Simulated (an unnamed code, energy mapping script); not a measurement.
# VCl2O monolayer: energy mapping under PBE+U (3.2 eV), part 2 of 3

Aim: the exchange couplings of VCl2O monolayer from the energies of a few collinear orders, and the ordering temperature that they give.

PBE with U = 3.2 eV on V d, ortho-atomic projectors; plane waves, U on orthogonalised atomic orbitals unless named otherwise, collinear spin, no spin–orbit coupling.

So far. Step 4 (Parallel start in cell A (8 atoms)): The run ends ferromagnetic.

## (5) Order 2: compensated +−, cell A of 8 atoms

This order reverses 2 of the 2 neighbours at 3.52 Å, 2 of the 2 neighbours at 3.64 Å and 0 of the 4 neighbours at 5.06 Å, counted for an average magnetic atom.

File input.yaml:

```yaml
crystal:
  lattice:
    - [3.64216, 3.517888, 0.0]
    - [0.0, 7.035776, 0.0]
    - [0.0, 0.0, 18.329395]
  atoms:
    - { symbol: V, position: [0.5, 0.75, 0.5], spin: 2.0 }
    - { symbol: V, position: [0.5, 0.25, 0.5], spin: -2.0 }
    - { symbol: Cl, position: [0.5, 0.0, 0.409179] }
    - { symbol: Cl, position: [0.5, 0.5, 0.409179] }
    - { symbol: Cl, position: [0.5, 0.0, 0.590821] }
    - { symbol: Cl, position: [0.5, 0.5, 0.590821] }
    - { symbol: O, position: [0.0, 0.0, 0.5] }
    - { symbol: O, position: [0.0, 0.5, 0.5] }
magnetization:
  spin_polarized: true
kpoints:
  mp_grid: { grid: [7, 7, 1] }
hamiltonian:
  xc: pbe
  hubbard:
    sites:
      - { species: V, l: d, u_eff: 3.2 }
      - { site: 0, l: d, u_eff: 3.2, starting_ns: [{ spin: up, occupation_matrix: v1_major }, { spin: down, occupation_matrix: v1_minor }] }
      - { site: 1, l: d, u_eff: 3.2, starting_ns: [{ spin: up, occupation_matrix: v1_minor }, { spin: down, occupation_matrix: v1_major }] }
    projectors: ortho-atomic
    occupation_matrices:
      v1_major:
        matrix:
          - [0.844, 0.0, 0.0, 0.265, 0.0]
          - [0.0, 0.284, 0.0, 0.0, 0.0]
          - [0.0, 0.0, 0.31, 0.0, 0.0]
          - [0.265, 0.0, 0.0, 0.523, 0.0]
          - [0.0, 0.0, 0.0, 0.0, 0.291]
      v1_minor:
        matrix:
          - [0.113, 0.0, 0.0, -0.11, 0.0]
          - [0.0, 0.189, 0.0, 0.0, 0.0]
          - [0.0, 0.0, 0.265, 0.0, 0.0]
          - [-0.11, 0.0, 0.0, 0.257, 0.0]
          - [0.0, 0.0, 0.0, 0.0, 0.192]
scf:
  occupations: { method: fermi_dirac, width: 0.05 }
output:
  eigenvalues: true
  write_density: true
  write_potential: true
  elf: true
  volumetric_format: npy
```

The run is started by

```console
> dft run input.yaml --threads 4 --pin off --max-ram 8192MiB --backend cpu --events-out ev --progress --plain --runs-dir out
```

Numbers of over 12 decimals in the logs are rounded to 6 here.

What it wrote:

```text
[...]
Crystal: 8 atoms, lattice volume = 469.698 Å³
Basis set: ecut = 420 eV, 9179 PW (Γ)
Bands: 43, of which v1, the nominal top of the filled ones, is band 33 counted from 1 (32 counted from 0)
Symmetry: 8 space group operations
[...]
k-points: 16 of 49
[...]
Starting moments: Σ|m| = 4 μB on 2 of 8 sites
Starting magnetic order: antiferromagnet; a translation exchanges its spin sublattices: spin-degenerate at every k-point
[...]
SCF iter   1: F=—  HF=-11285.948898 eV  |F-HF|=—  |Δ(HF+E_count)|=         —  Δρ=4.52e-2 (↑4.52e-2 ↓4.52e-2)  dr2=3.09e1  dr2_m=2.13e0  M=0.000 μB ∫|m|=2.418 μB  β_m=0.30  ethr=3.10e-3  ⟨swp⟩=7.3  Hψ=2915  notcnv=0  defer=1
[...]
SCF iter  16: F=-11280.108644 eV  HF=-11280.108644 eV  |F-HF|=3.93e-10  |Δ(HF+E_count)|=   2.32e-8  Δρ=3.69e-7 (↑3.69e-7 ↓3.69e-7)  dr2=1.45e-9  dr2_m=2.83e-10  M=0.000 μB ∫|m|=2.528 μB  ethr=5.33e-11  ⟨swp⟩=1.3  Hψ=1970  notcnv=0
SCF 1 converged in 16 iterations: F = -11280.108644 eV  dr2 = 1.45e-9
[...]
SCF converged after 16 iterations
Magnetization: 0.0000 μB (33.0000 up, 33.0000 down)
Absolute magnetization: 2.5253 μB (∫|ρ↑−ρ↓|, with the PAW one-centre terms)
[...]
Per-site moments (μB) at R_I (Å): [(0.823213, 0.7511955), (-0.823213, 0.7511955), (-2.061302984491113e-17, 0.998990), (2.882377018890029e-17, 0.998990), (-3.4982166245304535e-17, 0.998990), (3.95841591134637e-17, 0.998990), (-3.4322029294950584e-18, 0.7511955), (3.4322029294951566e-18, 0.7511955)]
Free energy (F): -11280.108644 eV
[...]
Internal energy: -11280.108644 eV  (E = F + TS)
E sigma→0 (E₀):  -11280.108644 eV
Entropy (-TS):   -0.000000 eV (-0.000 meV/atom)
Fermi energy:    -3.229072 eV
[...]
--- Specified on-site occupations, and those of the state reported ---
  electrons in the specified blocks: 6.5360 specified, 6.5306 found
[...]
--- Band table (eV; the first three rows and the last of 32) ---
  k-point 0 ↑: bands = [... 29 lower, -4.7039, -4.3720, -4.2191, -4.1038, -2.4374, -1.8996, -0.9528, -0.6512, ... 6 higher]
  k-point 1 ↑: bands = [... 29 lower, -4.4089, -4.3687, -4.3626, -4.1949, -2.2787, -1.8880, -0.7596, -0.7142, ... 6 higher]
  k-point 2 ↑: bands = [... 29 lower, -4.6895, -4.3897, -4.2542, -4.1106, -1.9573, -1.7956, -0.8450, -0.5465, ... 6 higher]
  k-point 15 ↓: bands = [... 29 lower, -4.5841, -4.4737, -4.4579, -4.1919, -2.4901, -2.0130, -0.9287, -0.7077, ... 6 higher]
Occupation matrices written to <dir>
```

Run time: 15 s. Hardware: 4 threads of Arm Neoverse V1, shared host; peak memory 1.5 GiB.

Spin moment in the sphere by atom:

| atom | spin moment in the sphere (μB) |
| --- | --- |
| V1 | 0.823 |
| V2 | -0.823 |
| Cl3 | 0.000 |
| Cl4 | 0.000 |
| Cl5 | 0.000 |
| Cl6 | 0.000 |
| O7 | 0.000 |
| O8 | 0.000 |

The run ends antiferromagnetic, 7.12 meV a magnetic atom above the parallel order of its cell.

Spin density in the cb plane at fractional x = 0.500, with atoms of V and Cl within 0.2 Å of it.

Ten even steps from '0' (-1.3 e/Å³) to '9' (1.3 e/Å³), each cell a mean:
```
54545554455555555544555544555555555545454544
54545445455555555544555544455555555545454554
55545554455555555555567555555555555545455444
55555555555555555555699855555555544444444444
55555555555555555555579655555555554444444444
54545455455555555545556554455555555545454455
54544455455555555544555544455555555455454544
55445544455555555544455544555555554545444444
45454445544444444455444455444444444454545455
45454554544444444455444455544444444454545445
44454445544444444444432444444444444454544555
44444444444444444444300144444444455555555555
44444444444444444444420344444444445555555555
45454544544444444454443445544444444454545544
45455544544444444455444455544444444544545455
44554455544444444455544455444444445454555555
```
Columns run along c (18.3 Å), rows up along b (7.0 Å). Atoms in or near the plane, at fractional coordinates: V at (0.50, 0.75), V at (0.50, 0.25), Cl at (0.41, 0.00), Cl at (0.41, 0.50), Cl at (0.59, 0.00), Cl at (0.59, 0.50).

ELF in the cb plane at fractional x = 0.500, with atoms of V and Cl within 0.2 Å of it. It is the smooth field of the valence electrons, not physical close to the nuclei.

Ten even steps from '0' (0.00) to '9' (0.88), each cell a mean:
```
00000000000002589869831697799731000000000000
00000000000001368999522389998520000000000000
00000000000000124664267336653100000000000000
00000000000000000011688831100000000000000000
00000000000000001232478622321000000000000000
00000000000000247887245258876310000000000000
00000000000001489999721499899630000000000000
00000000000002699748831696599741000000000000
00000000000002589869831697799731000000000000
00000000000001368999522389998520000000000000
00000000000000124664267336653100000000000000
00000000000000000011688831100000000000000000
00000000000000001232478622321000000000000000
00000000000000247887245258876310000000000000
00000000000001489999721499899630000000000000
00000000000002699748831696599741000000000000
```
Columns run along c (18.3 Å), rows up along b (7.0 Å). Atoms in or near the plane, at fractional coordinates: V at (0.50, 0.75), V at (0.50, 0.25), Cl at (0.41, 0.00), Cl at (0.41, 0.50), Cl at (0.59, 0.00), Cl at (0.59, 0.50).

## (6) Run 3 (parallel; cell B, 8 atoms)

The parallel order again, as the reference for this cell.

This run holds the same structure in another cell (a 5.064 → 7.284 Å, b 7.036 → 3.518 Å, γ 46.0 → 90.0°).

File input.yaml:

```yaml
crystal:
  lattice:
    - [7.28432, 0.0, 0.0]
    - [0.0, 3.517888, 0.0]
    - [0.0, 0.0, 18.329395]
  atoms:
    - { symbol: V, position: [0.25, 0.0, 0.5], spin: 2.0 }
    - { symbol: V, position: [0.75, 0.0, 0.5], spin: 2.0 }
    - { symbol: Cl, position: [0.25, 0.5, 0.409179] }
    - { symbol: Cl, position: [0.75, 0.5, 0.409179] }
    - { symbol: Cl, position: [0.25, 0.5, 0.590821] }
    - { symbol: Cl, position: [0.75, 0.5, 0.590821] }
    - { symbol: O, position: [0.0, 0.0, 0.5] }
    - { symbol: O, position: [0.5, 0.0, 0.5] }
magnetization:
  spin_polarized: true
kpoints:
  mp_grid: { grid: [4, 7, 1] }
hamiltonian:
  xc: pbe
  hubbard:
    sites:
      - { species: V, l: d, u_eff: 3.2 }
      - { site: 0, l: d, u_eff: 3.2, starting_ns: [{ spin: up, occupation_matrix: v1_major }, { spin: down, occupation_matrix: v1_minor }] }
      - { site: 1, l: d, u_eff: 3.2, starting_ns: [{ spin: up, occupation_matrix: v1_major }, { spin: down, occupation_matrix: v1_minor }] }
    projectors: ortho-atomic
    occupation_matrices:
      v1_major:
        matrix:
          - [0.844, 0.0, 0.0, 0.265, 0.0]
          - [0.0, 0.284, 0.0, 0.0, 0.0]
          - [0.0, 0.0, 0.31, 0.0, 0.0]
          - [0.265, 0.0, 0.0, 0.523, 0.0]
          - [0.0, 0.0, 0.0, 0.0, 0.291]
      v1_minor:
        matrix:
          - [0.113, 0.0, 0.0, -0.11, 0.0]
          - [0.0, 0.189, 0.0, 0.0, 0.0]
          - [0.0, 0.0, 0.265, 0.0, 0.0]
          - [-0.11, 0.0, 0.0, 0.257, 0.0]
          - [0.0, 0.0, 0.0, 0.0, 0.192]
scf:
  occupations: { method: fermi_dirac, width: 0.05 }
output:
  eigenvalues: true
```

What it wrote:

```text
[...]
Crystal: 8 atoms, lattice volume = 469.698 Å³
Basis set: ecut = 420 eV, 9139 PW (Γ)
Bands: 43, of which v1, the nominal top of the filled ones, is band 33 counted from 1 (32 counted from 0)
Symmetry: 16 space group operations
[...]
k-points: 12 of 28
[...]
Starting moments: Σ|m| = 4 μB on 2 of 8 sites
[...]
k-point 1 ↑: bands = [... 29 lower, -4.5476, -4.5232, -4.4225, -4.2476, -4.0955, -2.7568, -2.3515, -0.9864, ... 6 higher]
  k-point 2 ↑: bands = [... 29 lower, -4.6186, -4.5466, -4.4943, -4.2894, -4.1659, -2.6296, -2.5086, -0.9941, ... 6 higher]
  k-point 11 ↓: bands = [... 29 lower, -4.7410, -4.1377, -4.1377, -0.7476, -0.7476, -0.7361, -0.7361, -0.1375, ... 6 higher]
Occupation matrices written to <dir>
[key lines of the parts left out:]
SCF converged after 16 iterations
Magnetization: 2.0000 μB (34.0000 up, 32.0000 down)
Free energy (F): -11280.121739 eV
Fermi energy:    -3.430287 eV
```

Wall time 16 s (4 threads); peak memory 1.2 GiB.

The run ends ferromagnetic. For each magnetic atom its energy differs from the parallel run of the first cell by 0.58 meV, an error that one common reference would have brought in.

## (7) Compensated +− start in cell B (8 atoms)

This order reverses 0 of the 2 neighbours at 3.52 Å, 2 of the 2 neighbours at 3.64 Å and 4 of the 4 neighbours at 5.06 Å, counted for an average magnetic atom.

input.yaml, as its differences from that of step 6:

```diff
@@ -7,3 +7,3 @@
     - { symbol: V, position: [0.25, 0.0, 0.5], spin: 2.0 }
-    - { symbol: V, position: [0.75, 0.0, 0.5], spin: 2.0 }
+    - { symbol: V, position: [0.75, 0.0, 0.5], spin: -2.0 }
     - { symbol: Cl, position: [0.25, 0.5, 0.409179] }
@@ -24,3 +24,3 @@
       - { site: 0, l: d, u_eff: 3.2, starting_ns: [{ spin: up, occupation_matrix: v1_major }, { spin: down, occupation_matrix: v1_minor }] }
-      - { site: 1, l: d, u_eff: 3.2, starting_ns: [{ spin: up, occupation_matrix: v1_major }, { spin: down, occupation_matrix: v1_minor }] }
+      - { site: 1, l: d, u_eff: 3.2, starting_ns: [{ spin: up, occupation_matrix: v1_minor }, { spin: down, occupation_matrix: v1_major }] }
     projectors: ortho-atomic
```

What it wrote:

```text
[...]
Crystal: 8 atoms, lattice volume = 469.698 Å³
Basis set: ecut = 420 eV, 9139 PW (Γ)
Bands: 43, of which v1, the nominal top of the filled ones, is band 33 counted from 1 (32 counted from 0)
Symmetry: 8 space group operations
[...]
k-points: 12 of 28
[...]
Starting moments: Σ|m| = 4 μB on 2 of 8 sites
[...]
k-point 1 ↑: bands = [... 29 lower, -4.5259, -4.4937, -4.2544, -4.2372, -2.3181, -1.9908, -0.8791, -0.7210, ... 6 higher]
  k-point 2 ↑: bands = [... 29 lower, -4.5414, -4.4393, -4.3795, -4.3249, -2.2336, -2.1375, -0.9184, -0.6633, ... 6 higher]
  k-point 11 ↓: bands = [... 29 lower, -4.7181, -4.7083, -4.0858, -4.0593, -1.6154, -1.5660, -0.8049, -0.7798, ... 6 higher]
Occupation matrices written to <dir>
[key lines of the parts left out:]
SCF converged after 16 iterations
Magnetization: 0.0000 μB (33.0000 up, 33.0000 down)
Free energy (F): -11280.108627 eV
Fermi energy:    -3.236986 eV
```

The job ended after 9.1 s (4 threads; peak memory 1.2 GiB).

The run ends antiferromagnetic, 6.55 meV a magnetic atom above the parallel order of its cell.

## (8) Run 5 (parallel; cell C, 8 atoms)

A new cell needs its own zero of energy.

This run holds the same structure in another cell (a 7.284 → 3.642 Å, b 3.518 → 7.036 Å).

File input.yaml:

```yaml
crystal:
  lattice:
    - [3.64216, 0.0, 0.0]
    - [0.0, 7.035776, 0.0]
    - [0.0, 0.0, 18.329395]
  atoms:
    - { symbol: V, position: [0.5, 0.0, 0.5], spin: 2.0 }
    - { symbol: V, position: [0.5, 0.5, 0.5], spin: 2.0 }
    - { symbol: Cl, position: [0.5, 0.25, 0.409179] }
    - { symbol: Cl, position: [0.5, 0.75, 0.409179] }
    - { symbol: Cl, position: [0.5, 0.25, 0.590821] }
    - { symbol: Cl, position: [0.5, 0.75, 0.590821] }
    - { symbol: O, position: [0.0, 0.0, 0.5] }
    - { symbol: O, position: [0.0, 0.5, 0.5] }
magnetization:
  spin_polarized: true
kpoints:
  mp_grid: { grid: [7, 4, 1] }
hamiltonian:
  xc: pbe
  hubbard:
    sites:
      - { species: V, l: d, u_eff: 3.2 }
      - { site: 0, l: d, u_eff: 3.2, starting_ns: [{ spin: up, occupation_matrix: v1_major }, { spin: down, occupation_matrix: v1_minor }] }
      - { site: 1, l: d, u_eff: 3.2, starting_ns: [{ spin: up, occupation_matrix: v1_major }, { spin: down, occupation_matrix: v1_minor }] }
    projectors: ortho-atomic
    occupation_matrices:
      v1_major:
        matrix:
          - [0.844, 0.0, 0.0, 0.265, 0.0]
          - [0.0, 0.284, 0.0, 0.0, 0.0]
          - [0.0, 0.0, 0.31, 0.0, 0.0]
          - [0.265, 0.0, 0.0, 0.523, 0.0]
          - [0.0, 0.0, 0.0, 0.0, 0.291]
      v1_minor:
        matrix:
          - [0.113, 0.0, 0.0, -0.11, 0.0]
          - [0.0, 0.189, 0.0, 0.0, 0.0]
          - [0.0, 0.0, 0.265, 0.0, 0.0]
          - [-0.11, 0.0, 0.0, 0.257, 0.0]
          - [0.0, 0.0, 0.0, 0.0, 0.192]
scf:
  occupations: { method: fermi_dirac, width: 0.05 }
output:
  eigenvalues: true
```

What it wrote:

```text
[...]
Crystal: 8 atoms, lattice volume = 469.698 Å³
Basis set: ecut = 420 eV, 9131 PW (Γ)
Bands: 43, of which v1, the nominal top of the filled ones, is band 33 counted from 1 (32 counted from 0)
Symmetry: 16 space group operations
[...]
k-points: 12 of 28
[...]
Starting moments: Σ|m| = 4 μB on 2 of 8 sites
[...]
k-point 1 ↑: bands = [... 29 lower, -4.3301, -4.3262, -4.2874, -4.2087, -4.0982, -2.8395, -2.7853, -2.3852, ... 6 higher]
  k-point 2 ↑: bands = [... 29 lower, -4.5218, -4.2926, -4.2926, -4.1287, -4.1287, -2.5687, -2.5687, -2.5476, ... 6 higher]
  k-point 11 ↓: bands = [... 29 lower, -4.8624, -4.7381, -4.7381, -0.3978, -0.3978, -0.1031, -0.1031, 0.0680, ... 6 higher]
Occupation matrices written to <dir>
[key lines of the parts left out:]
SCF converged after 16 iterations
Magnetization: 2.0000 μB (34.0000 up, 32.0000 down)
Free energy (F): -11280.121246 eV
Fermi energy:    -3.440928 eV
```

The job ended after 15 s (4 threads; peak memory 1.2 GiB).

The run ends ferromagnetic. For each magnetic atom its energy differs from the parallel run of the first cell by 0.82 meV, an error that one common reference would have brought in.

## (9) Compensated +− start in cell C (8 atoms)

This order reverses 2 of the 2 neighbours at 3.52 Å, 0 of the 2 neighbours at 3.64 Å and 4 of the 4 neighbours at 5.06 Å, counted for an average magnetic atom.

input.yaml, as its differences from that of step 8:

```diff
@@ -7,3 +7,3 @@
     - { symbol: V, position: [0.5, 0.0, 0.5], spin: 2.0 }
-    - { symbol: V, position: [0.5, 0.5, 0.5], spin: 2.0 }
+    - { symbol: V, position: [0.5, 0.5, 0.5], spin: -2.0 }
     - { symbol: Cl, position: [0.5, 0.25, 0.409179] }
@@ -24,3 +24,3 @@
       - { site: 0, l: d, u_eff: 3.2, starting_ns: [{ spin: up, occupation_matrix: v1_major }, { spin: down, occupation_matrix: v1_minor }] }
-      - { site: 1, l: d, u_eff: 3.2, starting_ns: [{ spin: up, occupation_matrix: v1_major }, { spin: down, occupation_matrix: v1_minor }] }
+      - { site: 1, l: d, u_eff: 3.2, starting_ns: [{ spin: up, occupation_matrix: v1_minor }, { spin: down, occupation_matrix: v1_major }] }
     projectors: ortho-atomic
```

What it wrote:

```text
[...]
Crystal: 8 atoms, lattice volume = 469.698 Å³
Basis set: ecut = 420 eV, 9131 PW (Γ)
Bands: 43, of which v1, the nominal top of the filled ones, is band 33 counted from 1 (32 counted from 0)
Symmetry: 8 space group operations
[...]
k-points: 12 of 28
[...]
Starting moments: Σ|m| = 4 μB on 2 of 8 sites
[...]
k-point 1 ↑: bands = [... 29 lower, -4.3893, -4.2736, -4.2629, -4.2113, -2.6292, -2.6188, -1.5966, -1.5564, ... 6 higher]
  k-point 2 ↑: bands = [... 29 lower, -4.4599, -4.4029, -4.2988, -4.2308, -2.5860, -2.5498, -1.6180, -1.5866, ... 6 higher]
  k-point 11 ↓: bands = [... 29 lower, -4.8525, -4.7257, -4.7246, -4.4956, -0.9065, -0.7585, -0.7083, -0.4245, ... 6 higher]
Occupation matrices written to <dir>
[key lines of the parts left out:]
SCF converged after 17 iterations
Magnetization: 0.0000 μB (33.0000 up, 33.0000 down)
Free energy (F): -11280.116729 eV
Fermi energy:    -3.348030 eV
```

Elapsed: 9.2 s, on 4 threads; peak memory 1.2 GiB.

The run ends antiferromagnetic, 2.26 meV a magnetic atom above the parallel order of its cell.

## (10) Parallel start in cell D (12 atoms)

The parallel order again, as the reference for this cell.

File input.yaml:

```yaml
crystal:
  lattice:
    - [10.92648, 0.0, 0.0]
    - [0.0, 3.517888, 0.0]
    - [0.0, 0.0, 18.329395]
  atoms:
    - { symbol: V, position: [0.166666667, 0.0, 0.5], spin: 2.0 }
    - { symbol: V, position: [0.5, 0.0, 0.5], spin: 2.0 }
    - { symbol: V, position: [0.833333333, 0.0, 0.5], spin: 2.0 }
    - { symbol: Cl, position: [0.166666667, 0.5, 0.409179] }
    - { symbol: Cl, position: [0.5, 0.5, 0.409179] }
    - { symbol: Cl, position: [0.833333333, 0.5, 0.409179] }
    - { symbol: Cl, position: [0.166666667, 0.5, 0.590821] }
    - { symbol: Cl, position: [0.5, 0.5, 0.590821] }
    - { symbol: Cl, position: [0.833333333, 0.5, 0.590821] }
    - { symbol: O, position: [0.0, 0.0, 0.5] }
    - { symbol: O, position: [0.333333333, 0.0, 0.5] }
    - { symbol: O, position: [0.666666667, 0.0, 0.5] }
magnetization:
  spin_polarized: true
kpoints:
  mp_grid: { grid: [3, 7, 1] }
hamiltonian:
  xc: pbe
  hubbard:
    sites:
      - { species: V, l: d, u_eff: 3.2 }
      - { site: 0, l: d, u_eff: 3.2, starting_ns: [{ spin: up, occupation_matrix: v1_major }, { spin: down, occupation_matrix: v1_minor }] }
      - { site: 1, l: d, u_eff: 3.2, starting_ns: [{ spin: up, occupation_matrix: v1_major }, { spin: down, occupation_matrix: v1_minor }] }
      - { site: 2, l: d, u_eff: 3.2, starting_ns: [{ spin: up, occupation_matrix: v1_major }, { spin: down, occupation_matrix: v1_minor }] }
    projectors: ortho-atomic
    occupation_matrices:
      v1_major:
        matrix:
          - [0.844, 0.0, 0.0, 0.265, 0.0]
          - [0.0, 0.284, 0.0, 0.0, 0.0]
          - [0.0, 0.0, 0.31, 0.0, 0.0]
          - [0.265, 0.0, 0.0, 0.523, 0.0]
          - [0.0, 0.0, 0.0, 0.0, 0.291]
      v1_minor:
        matrix:
          - [0.113, 0.0, 0.0, -0.11, 0.0]
          - [0.0, 0.189, 0.0, 0.0, 0.0]
          - [0.0, 0.0, 0.265, 0.0, 0.0]
          - [-0.11, 0.0, 0.0, 0.257, 0.0]
          - [0.0, 0.0, 0.0, 0.0, 0.192]
scf:
  occupations: { method: fermi_dirac, width: 0.05 }
output:
  eigenvalues: true
```

What it wrote:

```text
[...]
Crystal: 12 atoms, lattice volume = 704.548 Å³
Basis set: ecut = 420 eV, 13703 PW (Γ)
Bands: 65, of which v1, the nominal top of the filled ones, is band 50 counted from 1 (49 counted from 0)
Symmetry: 24 space group operations
[...]
k-points: 8 of 21
[...]
Starting moments: Σ|m| = 6 μB on 3 of 12 sites
[...]
k-point 1 ↑: bands = [... 46 lower, -4.4225, -4.2877, -4.2877, -4.2477, -4.0956, -2.7570, -2.3517, -1.1106, ... 11 higher]
  k-point 2 ↑: bands = [... 46 lower, -4.4943, -4.3741, -4.3741, -4.2895, -4.1659, -2.6299, -2.5087, -1.1322, ... 11 higher]
  k-point 7 ↓: bands = [... 46 lower, -4.2452, -4.1159, -1.5528, -1.3101, -0.9072, -0.8868, -0.2342, -0.1621, ... 11 higher]
Occupation matrices written to <dir>
[key lines of the parts left out:]
SCF converged after 16 iterations
Magnetization: 3.0000 μB (51.0000 up, 48.0000 down)
Free energy (F): -16920.182797 eV
Fermi energy:    -3.425199 eV
```

Wall time 21 s (4 threads); peak memory 1.8 GiB.

The run ends ferromagnetic. For each magnetic atom its energy differs from the parallel run of the first cell by 0.51 meV, an error that one common reference would have brought in.

[end of part 2 of 3]

[Logs and program files are shortened in this print: banners, set-up blocks, solver, clock and traceback lines can be left out without a mark of their own.]

[Logs are printed without paths, hosts, clocks, repeated set-up lines and the standing remarks that a program may print on its own settings, such as how far it seeks lower states.]

[Hosts, paths, dates, database ids (printed as entryN), source tags and the programs' standing remarks are cut or masked in the printed files.]

[Where a cell is said to come from a database of computed structures, the database is the Materials Project.]
